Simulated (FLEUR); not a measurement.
# How the functional moves the magnetism of CeBRh3

One start of CeBRh3 is run at each set of the functional.

Calculated with FLEUR MaX-R8.1; several functionals, all with U = 6 eV on Ce f; all-electron FLAPW, Dirac cores, scalar-relativistic bands.

Most raw output is cut from this account.

### 1. The structure

It takes space group Pm-3m (No. 221, cubic). The conventional cell has a = 4.213 Å, b = 4.213 Å, c = 4.213 Å, α = 90.00°, β = 90.00°, γ = 90.00°. Nearest to Ce lie 12 Rh at 2.98 Å and 8 B at 3.65 Å. Nearest to B lie 6 Rh at 2.11 Å and 8 Ce at 3.65 Å. Rh has 2 B at 2.11 Å and 8 Rh at 2.98 Å and 4 Ce at 2.98 Å nearest. Farther neighbours are not listed.

Coordinates:

```xyz
5
Lattice="4.2130 0.0000 0.0000 0.0000 4.2130 0.0000 0.0000 0.0000 4.2130" Properties=species:S:1:pos:R:3 pbc="T T T"
Ce    0.0000    0.0000    0.0000
B     2.1065    2.1065    2.1065
Rh    0.0000    2.1065    2.1065
Rh    2.1065    0.0000    2.1065
Rh    2.1065    2.1065    0.0000
```

### 2. Set 1 (LDA (VWN)), start ferro +

Each set takes another functional on the same cell and mesh.

The file n_mmp_mat seeds the f occupations with whole cubic orbitals by Hund's first rule, so that the U acts from the first pass. inpgen writes inp.xml from crystal.txt; cutoffs, mixing, functional, smearing and local orbitals are then set in the file. The k list default-1 (kpts.xml, not shown) is a Γ-centred 6×6×6 mesh; where the ranks do not divide the number of points, some are split in two of half the weight.

Contents of inp.xml:

```
<?xml version="1.0" encoding="UTF-8" standalone="no"?>
<fleurInput fleurInputVersion="0.39">
   <comment>
      CeBRh3
   </comment>
   <calculationSetup>
      <cutoffs Kmax="4.29" Gmax="12.9" GmaxXC="12.9" numbands="0"/>
      <scfLoop itmax="130" minDistance="0.0001" maxIterBroyd="15" imix="Anderson" alpha="0.05" precondParam="0.0" spinf="2.0" sdNocoIR="T"/>
      <coreElectrons ctail="T" frcor="F" kcrel="0" coretail_lmax="0"/>
      <xcFunctional name="vwn" relativisticCorrections="F"/>
      <magnetism jspins="2"/>
      <soc l_soc="F" theta="0.0" phi="0.0" spav="F"/>
      <expertModes spex="0" secvar="F"/>
      <geometryOptimization l_f="F" forcealpha="1.0" forcemix="BFGS" epsdisp="0.00001" epsforce="0.00001"/>
      <ldaU l_linMix="F" mixParam="0.05" spinf="1.0"/>
   </calculationSetup>
   <cell>
      <bzIntegration valenceElectrons="60.0" mode="hist" fermiSmearingEnergy="0.00183747">
         <kPointListSelection listName="default-1"/>
         <xi:include xmlns:xi="http://www.w3.org/2001/XInclude" href="kpts.xml"> </xi:include>
      </bzIntegration>
      <xi:include xmlns:xi="http://www.w3.org/2001/XInclude" href="sym.xml"> </xi:include>
      <bulkLattice scale="1.0">
         <bravaisMatrix>
            <row-1>    7.9614161629397993     0.0000000000000000     0.0000000000000000</row-1>
            <row-2>    0.0000000000000000     7.9614161629397993     0.0000000000000000</row-2>
            <row-3>    0.0000000000000000     0.0000000000000000     7.9614161629397993</row-3>
         </bravaisMatrix>
      </bulkLattice>
   </cell>
   <atomSpecies>
      <species name="Cerium (Ce1.001" element="Ce" atomicNumber="58">
         <mtSphere radius="2.8" gridPoints="925" logIncrement="0.014"/>
         <atomicCutoffs lmax="10" lnonsphr="8"/>
         <electronConfig flipSpins="F">
            <coreConfig>(1s1/2) (2s1/2) (2p1/2) (2p3/2) (3s1/2) (3p1/2) (3p3/2) (4s1/2) (3d3/2) (3d5/2) (4p1/2) (4p3/2) (4d3/2) (4d5/2)</coreConfig>
            <valenceConfig>(5s1/2) (5p1/2) (5p3/2) (6s1/2) (5d3/2) (5d5/2) (4f5/2) (4f7/2)</valenceConfig>
            <stateOccupation state="(5d3/2)" spinUp="0.2" spinDown="0.2"/>
            <stateOccupation state="(5d5/2)" spinUp="0.3005" spinDown="0.2995"/>
            <stateOccupation state="(4f5/2)" spinUp="0.4285714285714" spinDown="0.0"/>
            <stateOccupation state="(4f7/2)" spinUp="0.5714285714286" spinDown="0.0"/>
         </electronConfig>
         <energyParameters s="6" p="6" d="5" f="4"/>
         <ldaU l="3" U="6.0" J="0.0" l_amf="F"/>
         <lo type="SCLO" l="0" n="5" eDeriv="0"/>
         <lo type="SCLO" l="1" n="5" eDeriv="0"/>
      </species>
      <species name="Boron (B)" element="B" atomicNumber="5">
         <mtSphere radius="1.4" gridPoints="463" logIncrement="0.022"/>
         <atomicCutoffs lmax="6" lnonsphr="4"/>
         <electronConfig flipSpins="F">
            <coreConfig>(1s1/2)</coreConfig>
            <valenceConfig>(2s1/2) (2p1/2) (2p3/2)</valenceConfig>
            <stateOccupation state="(2p1/2)" spinUp="0.166667" spinDown="0.166667"/>
            <stateOccupation state="(2p3/2)" spinUp="0.333333" spinDown="0.333333"/>
         </electronConfig>
         <energyParameters s="2" p="2" d="3" f="4"/>
      </species>
      <species name="Rhodium (Rh)" element="Rh" atomicNumber="45">
         <mtSphere radius="2.48" gridPoints="819" logIncrement="0.016"/>
         <atomicCutoffs lmax="10" lnonsphr="8"/>
         <electronConfig flipSpins="F">
            <coreConfig>(1s1/2) (2s1/2) (2p1/2) (2p3/2) (3s1/2) (3p1/2) (3p3/2) (4s1/2) (3d3/2) (3d5/2)</coreConfig>
            <valenceConfig>(4p1/2) (4p3/2) (5s1/2) (4d3/2) (4d5/2)</valenceConfig>
            <stateOccupation state="(5s1/2)" spinUp="0.500000" spinDown="0.500000"/>
            <stateOccupation state="(4d3/2)" spinUp="1.600000" spinDown="1.600000"/>
            <stateOccupation state="(4d5/2)" spinUp="2.400000" spinDown="2.400000"/>
         </electronConfig>
         <energyParameters s="5" p="5" d="4" f="4"/>
         <lo type="SCLO" l="1" n="4" eDeriv="0"/>
      </species>
   </atomSpecies>
   <atomGroups>
      <atomGroup species="Cerium (Ce1.001">
         <relPos label="                   1">.0000000000 .0000000000 .0000000000</relPos>
         <force calculate="T" relaxXYZ="TTT"/>
      </atomGroup>
      <atomGroup species="Boron (B)">
         <relPos label="                   2">1.000/2.000 1.000/2.000 1.000/2.000</relPos>
         <force calculate="T" relaxXYZ="TTT"/>
      </atomGroup>
      <atomGroup species="Rhodium (Rh)">
         <relPos label="                   3">.0000000000 1.000/2.000 1.000/2.000</relPos>
         <relPos label="                   4">1.000/2.000 .0000000000 1.000/2.000</relPos>
         <relPos label="                   5">1.000/2.000 1.000/2.000 .0000000000</relPos>
         <force calculate="T" relaxXYZ="TTT"/>
      </atomGroup>
   </atomGroups>
   <output dos="F" band="F" slice="F">
      <bandDOS minEnergy="-.5*Htr" maxEnergy="0.5*Htr" sigma="0.015" storeEVData="T"/>
      <plotting iplot="0" polar="F">
         <plot TwoD="T" vec1="  1.0  0.0  0.0" vec2="  0.0  1.0  0.0" vec3="  0.0  0.0  1.0" zero="  0.0  0.0  0.0" file="plot"/>
      </plotting>
      <moessbauerParams electricFieldGradient="F" isomerShift="F" coreHyperfine="F" valenceHyperfine="F"/>
   </output>
</fleurInput>
```

Contents of crystal.txt:

```
CeBRh3
&input film=F cartesian=F /
4.21300000000  0.00000000000  0.00000000000
0.00000000000  4.21300000000  0.00000000000
0.00000000000  0.00000000000  4.21300000000
1.8897261246
1.0 1.0 1.0

5
58 0.00000000000  0.00000000000  0.00000000000 : 1.001
5 0.50000000000  0.50000000000  0.50000000000
45 0.00000000000  0.50000000000  0.50000000000
45 0.50000000000  0.00000000000  0.50000000000
45 0.50000000000  0.50000000000  0.00000000000

&kpt div1=6 div2=6 div3=6 gamma=T /
```

On the command line:

```sh
> OMP_NUM_THREADS=1 inpgen -f crystal.txt > inpgen.log  # inp.xml is then edited as shown
> OMP_NUM_THREADS=1 mpirun -n 4 fleur_MPI > fleur.log
```

It took 80 s on 4 MPI ranks of Arm Neoverse V1, shared host; peak memory 0.33 GiB.

Spin moment in the muffin-tin sphere by atom:

| atom | spin moment in the muffin-tin sphere (μB) |
| --- | --- |
| Ce1 | 1.01 |
| B2 | 0.00 |
| Rh3 | -0.02 |
| Rh4 | -0.02 |
| Rh5 | -0.02 |

Numbers from this step:

| Property | Result |
| --- | --- |
| free energy | -632004.1422 eV |
| program's band gap on this mesh (in a metal only a level spacing) | 0.001897 eV |
| magnetization | 0.9709 μB |
| final state | ferromagnetic |

After 22 cycles the largest moment stands at 1.01 μB.

### 3. Set 2 (PBE), start ferro +

Changes to inp.xml since step 2:

```diff
@@ -9,3 +9,3 @@
       <coreElectrons ctail="T" frcor="F" kcrel="0" coretail_lmax="0"/>
-      <xcFunctional name="vwn" relativisticCorrections="F"/>
+      <xcFunctional name="pbe" relativisticCorrections="F"/>
       <magnetism jspins="2"/>
```

crystal.txt is that of step 2.

It took 86 s on 4 MPI ranks; peak memory 0.33 GiB.

Spin moment in the muffin-tin sphere by atom:

| atom | spin moment in the muffin-tin sphere (μB) |
| --- | --- |
| Ce1 | 1.01 |
| B2 | 0.00 |
| Rh3 | -0.03 |
| Rh4 | -0.03 |
| Rh5 | -0.03 |

Read from the output:

* free energy: -632559.0455 eV
* program's band gap on this mesh (in a metal only a level spacing): 0.003104 eV
* magnetization: 0.9458 μB
* final state: ferromagnetic

The largest moment is that of set 1, at 1.1 times its CPU time.

### 4. Set 3 (PBEsol), start ferro +

Changes to inp.xml since step 3:

```diff
@@ -9,3 +9,3 @@
       <coreElectrons ctail="T" frcor="F" kcrel="0" coretail_lmax="0"/>
-      <xcFunctional name="pbe" relativisticCorrections="F"/>
+      <xcFunctional name="PBEs" relativisticCorrections="F"/>
       <magnetism jspins="2"/>
```

crystal.txt is that of step 3.

It took 86 s on 4 MPI ranks; peak memory 0.33 GiB.

This step gave:

- free energy: -632272.2356 eV
- program's band gap on this mesh (in a metal only a level spacing): 0.003662 eV
- magnetization: 0.9573 μB
- final state: ferromagnetic
- largest moment: 1.008 μB

The largest moment is that of set 2, at 1.00 times its CPU time.

### 5. Set 4 (revPBE), start ferro +

Changes to inp.xml since step 4:

```diff
@@ -9,3 +9,3 @@
       <coreElectrons ctail="T" frcor="F" kcrel="0" coretail_lmax="0"/>
-      <xcFunctional name="PBEs" relativisticCorrections="F"/>
+      <xcFunctional name="rpbe" relativisticCorrections="F"/>
       <magnetism jspins="2"/>
```

crystal.txt is that of step 4.

It took 89 s on 4 MPI ranks; peak memory 0.32 GiB.

Read from the output:

```yaml
free_energy: -632582.7726 eV
program_s_band_gap_on_this_mesh_in_a_metal_only_a_level_spacing: 8.70e-4 eV
magnetization: 0.9408 μB
final_state: ferromagnetic
largest_moment: 1.010 μB
```

The largest moment is that of set 3, at 1.0 times its CPU time.

### 6. Set 5 (Wu-Cohen GGA), start ferro +

Changes to inp.xml since step 5:

```diff
@@ -9,3 +9,3 @@
       <coreElectrons ctail="T" frcor="F" kcrel="0" coretail_lmax="0"/>
-      <xcFunctional name="rpbe" relativisticCorrections="F"/>
+      <xcFunctional name="wc" relativisticCorrections="F"/>
       <magnetism jspins="2"/>
@@ -32,3 +32,3 @@
       <species name="Cerium (Ce1.001" element="Ce" atomicNumber="58">
-         <mtSphere radius="2.8" gridPoints="925" logIncrement="0.014"/>
+         <mtSphere radius="2.8" gridPoints="1201" logIncrement="0.0108"/>
          <atomicCutoffs lmax="10" lnonsphr="8"/>
@@ -48,3 +48,3 @@
       <species name="Boron (B)" element="B" atomicNumber="5">
-         <mtSphere radius="1.4" gridPoints="463" logIncrement="0.022"/>
+         <mtSphere radius="1.4" gridPoints="601" logIncrement="0.0169"/>
          <atomicCutoffs lmax="6" lnonsphr="4"/>
@@ -59,3 +59,3 @@
       <species name="Rhodium (Rh)" element="Rh" atomicNumber="45">
-         <mtSphere radius="2.48" gridPoints="819" logIncrement="0.016"/>
+         <mtSphere radius="2.48" gridPoints="1063" logIncrement="0.0123"/>
          <atomicCutoffs lmax="10" lnonsphr="8"/>
```

crystal.txt is that of step 5.

The job ended after 87 s (4 MPI ranks; peak memory 0.34 GiB; 5.8 min of CPU time).

Read from the output:

```yaml
free_energy: -632481.7911 eV
program_s_band_gap_on_this_mesh_in_a_metal_only_a_level_spacing: 0.004584 eV
magnetization: 0.9552 μB
final_state: ferromagnetic
largest_moment: 1.009 μB
```

The largest moment is that of set 4, at 0.97 times its CPU time.

### 7. Set 6 (PW91), start ferro +

Changes to inp.xml since step 6:

```diff
@@ -9,3 +9,3 @@
       <coreElectrons ctail="T" frcor="F" kcrel="0" coretail_lmax="0"/>
-      <xcFunctional name="wc" relativisticCorrections="F"/>
+      <xcFunctional name="pw91" relativisticCorrections="F"/>
       <magnetism jspins="2"/>
```

crystal.txt is that of step 6.

Wall time 88 s (4 MPI ranks); peak memory 0.34 GiB.

This step gave:

```
free energy                                                       : -632654.2483 eV
program's band gap on this mesh (in a metal only a level spacing) : 0.002523 eV
magnetization                                                     : 0.9496 μB
final state                                                       : ferromagnetic
largest moment                                                    : 1.010 μB
```

The largest moment is that of set 5, at 1.0 times its CPU time.

### 8. Side by side

List, by row:

| set | functional | state from the first start | moment, first (μB) | CPU time (s), all starts |
| --- | --- | --- | --- | --- |
| 1 | LDA (VWN) | ferromagnetic | 1.007 | 318.3 |
| 2 | PBE | ferromagnetic | 1.01 | 342.9 |
| 3 | PBEsol | ferromagnetic | 1.008 | 342.6 |
| 4 | revPBE | ferromagnetic | 1.01 | 355.8 |
| 5 | Wu-Cohen GGA | ferromagnetic | 1.009 | 346.5 |
| 6 | PW91 | ferromagnetic | 1.01 | 350.3 |

### 9. What came out

- range of the moment in the table, first start: 1.01 to 1.01 μB
- range of CPU time: 5.3 min to 5.9 min

In words: For the first start the functionals, all with the same U, give moments from 1.01 to 1.01 μB, so the functional hardly matters here; all use the same cell, so differences in their own lattice constants don't enter. Only the parallel order fits this cell, so the list says nothing of other orders. Open f shells have many stationary orbital fillings, so the state need not be the lowest, and spin-only moments miss the orbital part.

[Logs and program files are shortened in this print: banners, set-up blocks, solver, clock and traceback lines can be left out without a mark of their own.]

[Logs are printed without paths, hosts, clocks, repeated set-up lines and the standing remarks that a program may print on its own settings, such as how far it seeks lower states.]

[Hosts, paths, dates, database ids (printed as entryN), source tags and the programs' standing remarks are cut or masked in the printed files.]

[Where a cell is said to come from a database of computed structures, the database is the Materials Project.]
